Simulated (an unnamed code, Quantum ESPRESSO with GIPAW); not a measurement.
# Solid-state NMR of LiPF6 by GIPAW

Wanted: NMR shieldings and quadrupolar couplings for each site of LiPF6.

**The experiment to be reproduced.** 7Li isotropic shift -3 ppm, in “Toward an Understanding of SEI Formation and Lithium Plating on Copper in Anode-Free Batteries” (2021; PMC8392351), quoting earlier work. Shifts are on the scales named with the reference lines below.

Method: DFT, PBEsol, plane-wave PAW (pslibrary 1.0.0 recipes), scalar-relativistic, GIPAW; a patched development version of the program, in Quantum ESPRESSO with GIPAW 8.0dev (patched build).

**1. The starting structure**

It takes space group R-3 (No. 148, trigonal). The conventional cell has a = 4.803 Å, b = 4.803 Å, c = 12.461 Å, α = 90.00°, β = 90.00°, γ = 120.00°. Nearest to P lie 6 F at 1.62 Å. Nearest to F lie 1 P at 1.62 Å and 1 Li at 2.01 Å. Li has 6 F at 2.01 Å nearest. Farther neighbours and most contacts between anions are not listed.

As a file:

```cif
data_structure
_symmetry_space_group_name_H-M 'R-3:H'
_symmetry_Int_Tables_number 148
_cell_length_a 4.8025
_cell_length_b 4.8025
_cell_length_c 12.4613
_cell_angle_alpha 90.000
_cell_angle_beta 90.000
_cell_angle_gamma 120.000
_cell_volume 248.91
loop_
_atom_site_label
_atom_site_type_symbol
_atom_site_symmetry_multiplicity
_atom_site_Wyckoff_symbol
_atom_site_fract_x
_atom_site_fract_y
_atom_site_fract_z
_atom_site_occupancy
P1 P 3 a 0.00000 0.00000 0.00000 1
F1 F 18 f 0.63229 0.04211 0.25841 1
Li1 Li 3 b 0.33333 0.66667 0.16667 1
```

The cell is a computed entry of the Materials Project.

This structure had its atoms relaxed beforehand (DFT, PBEsol, plane-wave PAW, default files (PAW set soft_2), scalar-relativistic, the unnamed code), starting from the database entry, since shieldings follow bond lengths closely.

**2. Self-consistent run**

GIPAW is a response on top of the ground state, so the wavefunctions come first. Their errors pass straight into the induced current, hence the tight threshold. No empty states are asked for: the response is solved without them. The mesh has a spacing of 0.40 Å⁻¹ at most. The PAW files were made with ld1.x from the pslibrary 1.0.0 recipes, with GIPAW reconstruction switched on (the recipe of F slightly mended, as the packaged one fails to give a sound file).

scf.in

```
&control
  calculation = 'scf'
  prefix = 'x'
  outdir = './tmp/'
  pseudo_dir = './'
/
&system
  ibrav = 0
  nat = 8
  ntyp = 3
  ecutwfc = 55
  ecutrho = 330
  nbnd = 25
/
&electrons
  conv_thr = 1.0d-10
  mixing_beta = 0.7
  electron_maxstep = 100
/
ATOMIC_SPECIES
  P 30.974 P.pbesol-n-kjpaw_psl.1.0.0-gipaw.UPF
  F 18.998 F.pbesol-n-kjpaw_psl.1.0.0-gipaw.UPF
  Li 6.940 Li.pbesol-sl-kjpaw_psl.1.0.0-gipaw.UPF
CELL_PARAMETERS angstrom
  2.40126302 1.38636985 4.15377473
  -2.40126302 1.38636985 4.15377473
  0.00000000 -2.77273970 4.15377473
ATOMIC_POSITIONS crystal
  P 0.00000000 -0.00000000 0.00000000
  F 0.33176652 0.10930875 0.78370603
  F 0.78370603 0.33176652 0.10930875
  F 0.10930875 0.78370603 0.33176652
  F 0.21629397 0.66823348 0.89069125
  F 0.89069125 0.21629397 0.66823348
  F 0.66823348 0.89069125 0.21629397
  Li 0.50000000 0.50000000 0.50000000
K_POINTS automatic
  4 4 4 0 0 0
```

Started as:

```sh
$ mpirun -np 4 pw.x -nk 4 -in scf.in > scf.out
```

Output:

```text
using ibrav=0 with symmetry is DISCOURAGED, use correct ibrav instead

     bravais-lattice index     =            0
     lattice parameter (alat)  =       9.4377  a.u.
     unit-cell volume          =     559.8989 (a.u.)^3
     number of atoms/cell      =            8
     number of atomic types    =            3
     number of electrons       =        50.00
     number of Kohn-Sham states=           25
     kinetic-energy cutoff     =      55.0000  Ry
     charge density cutoff     =     330.0000  Ry
     scf convergence threshold =      1.0E-10
     mixing beta               =       0.7000
     number of iterations used =            8  plain     mixing
     Exchange-correlation= SLA-PW-PSX-PSC
                           (   1   4  10   8   0   0   0)
[...]
P                 5.00    30.97400     P ( 1.00)
     F                 7.00    18.99800     F ( 1.00)
     Li                3.00     6.94000     Li( 1.00)

      6 Sym. Ops., with inversion, found
[...]
number of k points=    14
[...]
Dense  grid:    56565 G-vectors     FFT dimensions: (  60,  60,  60)

     Smooth grid:    30883 G-vectors     FFT dimensions: (  45,  45,  45)

     Check: negative core charge=   -0.000003

     Initial potential from superposition of free atoms

     starting charge      49.9950, renormalised to      50.0000
     Starting wfcs are   33 randomized atomic wfcs

     Self-consistent Calculation

     iteration #  1     ecut=    55.00 Ry     beta= 0.70
     Davidson diagonalization with overlap
     ethr =  1.00E-02,  avg # of iterations =  2.0

     total energy              =    -422.16153585 Ry
     estimated scf accuracy    <       0.81383081 Ry

     iteration #  2     ecut=    55.00 Ry     beta= 0.70
     Davidson diagonalization with overlap
     ethr =  1.63E-03,  avg # of iterations =  3.9

     total energy              =    -422.44329184 Ry
     estimated scf accuracy    <       0.57276817 Ry

     iteration #  3     ecut=    55.00 Ry     beta= 0.70
     Davidson diagonalization with overlap
     ethr =  1.15E-03,  avg # of iterations =  2.0

     total energy              =    -422.53598187 Ry
     estimated scf accuracy    <       0.01026099 Ry

[...]
total energy              =    -422.54658770 Ry
[...]
iteration # 11     ecut=    55.00 Ry     beta= 0.70
     Davidson diagonalization with overlap
     ethr =  1.10E-11,  avg # of iterations =  2.6

     total energy              =    -422.54658770 Ry
     estimated scf accuracy    <          2.5E-10 Ry

     iteration # 12     ecut=    55.00 Ry     beta= 0.70
     Davidson diagonalization with overlap
     ethr =  4.98E-13,  avg # of iterations =  4.1

     End of self-consistent calculation
     [one-electron energies left out]

!    total energy              =    -422.54658770 Ry
     total all-electron energy =     -1893.815296 Ry
     estimated scf accuracy    <          4.4E-11 Ry

     The total energy is the sum of the following terms:
     one-electron contribution =    -163.37082093 Ry
     hartree contribution      =     109.62409691 Ry
     xc contribution           =     -65.11660322 Ry
     ewald contribution        =    -198.70786433 Ry
     one-center paw contrib.   =    -104.97539614 Ry

     convergence has been achieved in  12 iterations
[...]
JOB DONE.
```

It converged in 12 cycles to an estimated accuracy of 4e-11 Ry, on 14 irreducible k-points.

**3. Magnetic response**

The job finds the current that a weak uniform field induces (applied as a long wave, q_gipaw) and the field that this current makes at each nucleus. On atoms with p or d valence electrons much of the paramagnetic part arises close to the nucleus, where the PAW partial waves rebuild the true states. pawproj makes the reconstruction use the PAW data sets' own projectors.

nmr.in

```
&inputgipaw
  job = 'nmr'
  prefix = 'x'
  tmp_dir = './tmp/'
  restart_mode = 'from_scratch'
  verbosity = 'low'
  q_gipaw = 0.01
  spline_ps = .true.
  conv_threshold = 1.0d-14
  use_nmr_macroscopic_shape = .false.
  pawproj(1) = .true.
  pawproj(2) = .true.
  pawproj(3) = .true.
/
```

Started as:

```sh
$ mpirun -np 4 gipaw.x -in nmr.in > nmr.out
```

Output:

```text
[banner, memory and clock lines left out]
[a note of our patched build left out]

     Parallelizing q-star over 1 images

     IMPORTANT: XC functional enforced from input :
     Exchange-correlation= PBESOL
                           (   1   4  10   8   0   0   0)
     Any further DFT definition will be discarded
     Please, verify this is what you really want

     Check: negative core charge=   -0.000003
[...]
WARNING: some symmetry operations do not permute x, y and z, so the susceptibility and the shape term are
     wrong: all shieldings move alike (in wurtzite BN nosym gave 13 and 6 ppm more at 3 and 6 points an axis).
     Run pw.x with nosym, and raise the mesh until the susceptibility stays

     alpha_pv=     80.8094 eV

     spline_ps is .false., expect some extrapolation errors

     q-space interpolation up to    66.00 Rydberg

     GIPAW job: nmr
     NMR macroscopic correction: no
[...]
Computing the magnetic susceptibility     isolve=0    ethr=  0.1000E-13
     Starting from scratch
     k-point #    1 of    14      pool #  1
[...]
End of magnetic susceptibility calculation

     f-sum rule (1st term):
           -41.0257         -0.0001          0.0000
             0.0001        -41.0257         -0.0000
            -0.0000          0.0000        -41.0228

     f-sum rule (2nd term):
            -2.2541          0.0001          0.0000
            -0.0001         -2.2541          0.0000
             0.0000         -0.0000         -2.2570

     f-sum rule (should be   -43.2642):
           -43.2798          0.0000          0.0000
            -0.0000        -43.2798         -0.0000
            -0.0000          0.0000        -43.2798

[... susceptibilities left out ...]
     Contributions to the NMR chemical shifts: -------------------------------

     Macroscopic shape contribution in ppm:                    0.00
             0.0000          0.0000          0.0000
             0.0000          0.0000          0.0000
             0.0000          0.0000          0.0000

     Core contribution in ppm:

     Atom  1  P   pos: (  0.000000  0.000000  0.000000)  core sigma:         907.87
     Atom  2  F   pos: (  0.106960 -0.312667  1.018677)  core sigma:         305.83
     Atom  3  F   pos: (  0.217298  0.248964  1.018677)  core sigma:         305.83
     Atom  4  F   pos: ( -0.324258  0.063703  1.018677)  core sigma:         305.83
     Atom  5  F   pos: ( -0.217298 -0.248964  1.476488)  core sigma:         305.83
     Atom  6  F   pos: (  0.324258 -0.063703  1.476488)  core sigma:         305.83
     Atom  7  F   pos: ( -0.106960  0.312667  1.476488)  core sigma:         305.83
     Atom  8  Li  pos: (  0.000000  0.000000  1.247582)  core sigma:           0.00

     Bare contribution in ppm:

     Atom  1  P   pos: (  0.000000  0.000000  0.000000)  bare sigma:         -36.61
[...]
Atom  2  F   pos: (  0.106960 -0.312667  1.018677)  bare sigma:          75.18
[...]
Atom  3  F   pos: (  0.217298  0.248964  1.018677)  bare sigma:          75.18
[...]
Atom  4  F   pos: ( -0.324258  0.063703  1.018677)  bare sigma:          75.18
[...]
Atom  5  F   pos: ( -0.217298 -0.248964  1.476488)  bare sigma:          75.18
[...]
Atom  6  F   pos: (  0.324258 -0.063703  1.476488)  bare sigma:          75.18
[...]
Atom  7  F   pos: ( -0.106960  0.312667  1.476488)  bare sigma:          75.18
[...]
Atom  8  Li  pos: (  0.000000  0.000000  1.247582)  bare sigma:          12.61
[...]
Diamagnetic contribution in ppm:

     Atom  1  P   pos: (  0.000000  0.000000  0.000000)  dia sigma:          -1.91
[...]
Atom  2  F   pos: (  0.106960 -0.312667  1.018677)  dia sigma:          43.31
[...]
Atom  3  F   pos: (  0.217298  0.248964  1.018677)  dia sigma:          43.31
[...]
Atom  4  F   pos: ( -0.324258  0.063703  1.018677)  dia sigma:          43.31
[...]
Atom  5  F   pos: ( -0.217298 -0.248964  1.476488)  dia sigma:          43.31
[...]
Atom  6  F   pos: (  0.324258 -0.063703  1.476488)  dia sigma:          43.31
[...]
Atom  7  F   pos: ( -0.106960  0.312667  1.476488)  dia sigma:          43.31
[...]
Atom  8  Li  pos: (  0.000000  0.000000  1.247582)  dia sigma:          70.79
[...]
Paramagnetic contribution in ppm:

     Atom  1  P   pos: (  0.000000  0.000000  0.000000)  para sigma:        -487.04
[...]
Atom  2  F   pos: (  0.106960 -0.312667  1.018677)  para sigma:          96.48
[...]
Atom  3  F   pos: (  0.217298  0.248964  1.018677)  para sigma:          96.48
[...]
Atom  4  F   pos: ( -0.324258  0.063703  1.018677)  para sigma:          96.48
[...]
Atom  5  F   pos: ( -0.217298 -0.248964  1.476488)  para sigma:          96.48
[...]
Atom  6  F   pos: (  0.324258 -0.063703  1.476488)  para sigma:          96.48
[...]
Atom  7  F   pos: ( -0.106960  0.312667  1.476488)  para sigma:          96.48
[...]
Atom  8  Li  pos: (  0.000000  0.000000  1.247582)  para sigma:          -1.06
[...]
Paramagnetic US occ-occ contribution in ppm:

     Atom  1  P   pos: (  0.000000  0.000000  0.000000)  para_oo sigma:          -3.17
[...]
Atom  2  F   pos: (  0.106960 -0.312667  1.018677)  para_oo sigma:          -3.79
[...]
Atom  3  F   pos: (  0.217298  0.248964  1.018677)  para_oo sigma:          -3.79
[...]
Atom  4  F   pos: ( -0.324258  0.063703  1.018677)  para_oo sigma:          -3.79
[...]
Atom  5  F   pos: ( -0.217298 -0.248964  1.476488)  para_oo sigma:          -3.79
[...]
Atom  6  F   pos: (  0.324258 -0.063703  1.476488)  para_oo sigma:          -3.79
[...]
Atom  7  F   pos: ( -0.106960  0.312667  1.476488)  para_oo sigma:          -3.79
[...]
Atom  8  Li  pos: (  0.000000  0.000000  1.247582)  para_oo sigma:          -0.01
[...]
Paramagnetic US L_R Q_R contribution in ppm:

     Atom  1  P   pos: (  0.000000  0.000000  0.000000)  para_lq sigma:          10.89
[...]
Atom  2  F   pos: (  0.106960 -0.312667  1.018677)  para_lq sigma:        -309.72
[...]
Atom  3  F   pos: (  0.217298  0.248964  1.018677)  para_lq sigma:        -309.72
[...]
Atom  4  F   pos: ( -0.324258  0.063703  1.018677)  para_lq sigma:        -309.72
[...]
Atom  5  F   pos: ( -0.217298 -0.248964  1.476488)  para_lq sigma:        -309.72
[...]
Atom  6  F   pos: (  0.324258 -0.063703  1.476488)  para_lq sigma:        -309.72
[...]
Atom  7  F   pos: ( -0.106960  0.312667  1.476488)  para_lq sigma:        -309.72
[...]
Atom  8  Li  pos: (  0.000000  0.000000  1.247582)  para_lq sigma:          -0.14
[...]
Total NMR chemical shifts in ppm: ---------------------------------------
     (adopting the Simpson convention for anisotropy and asymmetry)-----------

     Atom  1  P   pos: (  0.000000  0.000000  0.000000)  Total sigma:         390.04
           390.0457         -2.5241          0.0000
             2.5241        390.0457          0.0000
             0.0000          0.0000        390.0297

     P       1    anisotropy:     -0.02    eta:    0.0001
[...]
Atom  2  F   pos: (  0.106960 -0.312667  1.018677)  Total sigma:         207.29
           163.7919         48.8892         38.2840
            48.6984        250.2265         82.8795
            36.8909         83.0530        207.8565

     F       2    anisotropy:    193.99    eta:    0.0127
[...]
Atom  3  F   pos: (  0.217298  0.248964  1.018677)  Total sigma:         207.29
[... its tensor is left out ...]
     Atom  4  F   pos: ( -0.324258  0.063703  1.018677)  Total sigma:         207.29
[... its tensor is left out ...]
     Atom  5  F   pos: ( -0.217298 -0.248964  1.476488)  Total sigma:         207.29
[... its tensor is left out ...]
     Atom  6  F   pos: (  0.324258 -0.063703  1.476488)  Total sigma:         207.29
[... its tensor is left out ...]
     Atom  7  F   pos: ( -0.106960  0.312667  1.476488)  Total sigma:         207.29
[... its tensor is left out ...]
     Atom  8  Li  pos: (  0.000000  0.000000  1.247582)  Total sigma:          82.18
            82.0524          0.4145         -0.0000
            -0.4145         82.0524          0.0000
            -0.0000          0.0000         82.4405

     Li      8    anisotropy:      0.39    eta:    0.0000
[...]
```

The f-sum rule is met to 0.016 of 43.3 (0.04 %). Converged shieldings require that this miss be small, but a small miss does not prove them. gipaw.x warns that with these symmetry operations the susceptibility and the shape term are unreliable; the other terms are not touched.

From the symmetric part of each tensor, with principal values σ11 ≤ σ22 ≤ σ33: σ_iso is their mean, the span is σ33 − σ11 and the skew 3(σ_iso − σ22)/span. (gipaw.x prints an anisotropy in another convention.)

| site | atom no. | atoms in cell | σ_iso (ppm) | span (ppm) | skew |
| --- | --- | --- | --- | --- | --- |
| P | 1 | 1 | 390.0 | 0.0 | - |
| F | 2 | 6 | 207.3 | 194.8 | 0.98 |
| Li | 8 | 1 | 82.18 | 0.39 | 1.00 |

The macroscopic shape term is switched off. For a spherical sample the valence susceptibility of this run would add about 7 ppm to every site, a rough estimate, since the susceptibility converges slowly and lacks part of the PAW terms, above all in hexagonal and trigonal cells. Differences within the crystal don't depend on it, but shieldings of different compounds can't be compared to better than a few ppm without it.

An axis of order three or more runs through P and Li, so two principal values coincide and the skew is ±1. In this run the largest span is that of F (site symmetry 1), with principal values 141.8, 143.4 and 336.6 ppm.

How the isotropic values are made up (ppm). The core part is that of the free atom's core; bare is the current of the smooth valence states; the last two are what the PAW spheres add to the diamagnetic and the paramagnetic current:

| site | core | bare | reconstruction, dia | reconstruction, para |
| --- | --- | --- | --- | --- |
| P | 907.9 | -36.6 | -1.9 | -479.3 |
| F | 305.8 | 75.2 | 43.3 | -217.0 |
| Li | 0.0 | 12.6 | 70.8 | -1.2 |

**4. Quadrupolar couplings**

7Li has a quadrupole moment, which couples to the field gradient and broadens the lines. The gradient is a property of the ground-state density and needs no response; it is taken from a second code that counts the whole PAW charge. C_Q = eQV_zz/h, with Q = -0.0401 barn for 7Li.

This step: DFT, PBEsol, plane-wave PAW, default files (PAW set soft_2), scalar-relativistic, field gradients (unnamed code), on the same atoms.

input.yaml

```yaml
crystal:
  lattice:
    - [2.4012630203, 1.3863698512, 4.1537747338]
    - [-2.4012630203, 1.3863698512, 4.1537747338]
    - [0.0, -2.7727397023, 4.1537747338]
  atoms:
    - { symbol: P, position: [0.0, 0.0, 0.0] }
    - { symbol: F, position: [0.3317665176, 0.1093087523, 0.7837060258] }
    - { symbol: F, position: [0.7837060258, 0.3317665176, 0.1093087523] }
    - { symbol: F, position: [0.1093087523, 0.7837060258, 0.3317665176] }
    - { symbol: F, position: [0.2162939742, 0.6682334824, 0.8906912477] }
    - { symbol: F, position: [0.8906912477, 0.2162939742, 0.6682334824] }
    - { symbol: F, position: [0.6682334824, 0.8906912477, 0.2162939742] }
    - { symbol: Li, position: [0.5, 0.5, 0.5] }
kpoints:
  mp_grid: { grid: [4, 4, 4] }
scf:
  occupations: { method: fixed }
hamiltonian:
  xc: pbesol
output:
  forces: false
  stress: false
  efg: { quadrupole_moments_barn: { Li: -0.0401 } }
```

Started as:

```sh
$ dft run input.yaml --threads 4 --pin off --max-ram 8192MiB --backend cpu --events-out ev --progress --plain --runs-dir out
```

Output:

```text
[... set-up, SCF cycles and energies left out ...]
--- PAW observables at the nuclei: V_zz in 10²¹ V/m², potentials from the cell's mean, atoms counted from 1 ---
  atom   1  P  V_zz =    -0.055015   η = 0.0000   by run symmetry: allowed
  atom   2  F  V_zz =   +19.485220   η = 0.0562   by run symmetry: allowed
  atom   3  F  V_zz =   +19.485220   η = 0.0562   by run symmetry: allowed
  atom   4  F  V_zz =   +19.485220   η = 0.0562   by run symmetry: allowed
  atom   5  F  V_zz =   +19.485220   η = 0.0562   by run symmetry: allowed
  atom   6  F  V_zz =   +19.485220   η = 0.0562   by run symmetry: allowed
  atom   7  F  V_zz =   +19.485220   η = 0.0562   by run symmetry: allowed
  atom   8  Li V_zz =    -0.012068   η = 0.0000   by run symmetry: allowed   C_q = +0.0117 MHz
[the lines on potentials at the nuclei are left out]
```

It took 0.4 s on 4 threads; peak memory 0.43 GiB.

The same from gipaw.x, job efg, which warns that it leaves out the neighbours' augmentation charge. V_zz in 10²¹ V/m²:

```csv
site,unnamed code,gipaw.x,"η_Q, first","η_Q, second"
P,-0.055,-0.045,0.00,0.00
F,19.485,19.955,0.06,0.06
Li,-0.012,-0.035,0.00,0.00
```

Among gradients over 0.05 the ratio is farthest from one on P, by 17 %; the first column is used below.

[end of part 1 of 2]

[Banner, clock, file and message-heading lines were taken out of the pw.x and gipaw.x logs.]

[Logs are printed without paths, hosts, clocks, repeated set-up lines and the standing remarks that a program may print on its own settings, such as how far it seeks lower states.]

[Hosts, paths, dates, database ids (printed as entryN), source tags and the programs' standing remarks are cut or masked in the printed files.]

[Where no reference line passes its bar on scatter, no shift is given, so a measured shift of this compound may stand uncompared.]
